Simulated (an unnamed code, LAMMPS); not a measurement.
## Glassy 54SiO2-18MgO-26ZnO-3NiO (mol %) (99 atoms): a reference run and its variants

Density of this cell: 3.09 g/cm³. The cell holds 99 atoms: 21 Si, 7 Mg, 10 Zn, 1 Ni and 60 O. Its edges and angles: a = 10.931 Å, b = 10.931 Å, c = 10.931 Å, α = 90.0°, β = 90.0°, γ = 90.0°. 99 atoms (21 Si, 7 Mg, 10 Zn, 1 Ni, 60 O) placed at random at 2.94 g/cm³, melted at 4000 K for 10 ps at fixed volume with the Morse and Coulomb pair potential with partial charges (Pedone, Malavasi, Menziani, Cormack and Segre, J. Phys. Chem. B 110, 11780 (2006)). Quenched from 4000 K to 300 K at 10 K/ps and fixed volume, held 10 ps at zero pressure.

Geometry: as in the input.

Reference run: Kohn-Sham DFT, PBE, PAW (set soft_2), plane waves (unnamed code), cutoff 420 eV, Γ point, fermi-dirac smearing of 0.05 eV, spin polarised, started with a moment on one atom, ending at 2.0 μB in the cell.

```
r.m.s. force component                           : 1.326 eV/Å
pressure                                         : 5.15 GPa
gap (highest filled to lowest empty level) : 0.8237 eV
SCF cycles                                       : 23
time                                             : 9.3 min on 4 threads of Intel Xeon Platinum 8175M at 2.50GHz (Skylake/Cascade Lake), shared host
```

Q: Estimate how much each variant changes the results, and its time and memory.
- accuracy high
- functional revPBE
- functional BLYP
- cutoff 250 eV
- cutoff 300 eV

Differences are against the plane-wave reference (Kohn-Sham DFT, PBE, PAW (set soft_2), plane waves), whose r.m.s. force component is 1.33 eV/Å. Energies are set beside the reference only for runs with its functional, potentials and electron count. The program adds a Pulay correction for the finite basis to its stress, so pressure follows the cutoff otherwise than in a code without one. Times are for 4 threads of Intel Xeon Platinum 8175M at 2.50GHz (Skylake/Cascade Lake), shared host. The reference's time includes Bader charges, ELF and grids, which some other runs skip.

```tsv
run	Δ force, r.m.s. (meV/Å)	share of r.m.s. force (%)	Δ energy (meV/atom)	Δ pressure (GPa)	Δ gap (eV)	cycles	time	host memory (GiB)	moment (μB)
reference	-	-	-	-	-	23	9.3 min	3.2	2.0
accuracy high	0.009	7.0e-4	0	0	1.0e-4	26	84 s	3.5	2.0
functional revPBE	43.8	3.30	-	2.61	0.0387	22	70 s	3.2	2.0
functional BLYP	55.5	4.18	-	1.88	-0.0221	23	73 s	3.2	2.0
cutoff 250 eV	163	12.3	1251	1.60	-0.140	24	42 s	1.8	2.0
cutoff 300 eV	27.1	2.04	275	-0.152	-0.0377	26	52 s	2.2	2.0
```

Among the changes of functional, dispersion, potentials or spin set against this reference, functional BLYP moves the forces most, by 55 meV/Å r.m.s. (4.2 %). Among numerical settings the force difference runs from 0.009 meV/Å (accuracy high) to 163 meV/Å (cutoff 250 eV). The run was spin polarised, started with a moment on one atom, ending at 2.0 μB in the cell; that starting order needn't be the real material's, and it bears on forces, charges and levels. Without a Hubbard term or exact exchange, open shells on Ni are likely too delocalised.

[Logs are printed without paths, hosts, clocks, repeated set-up lines and the standing remarks that a program may print on its own settings, such as how far it seeks lower states.]

[Hosts, paths, dates, database ids (printed as entryN), source tags and the programs' standing remarks are cut or masked in the printed files.]
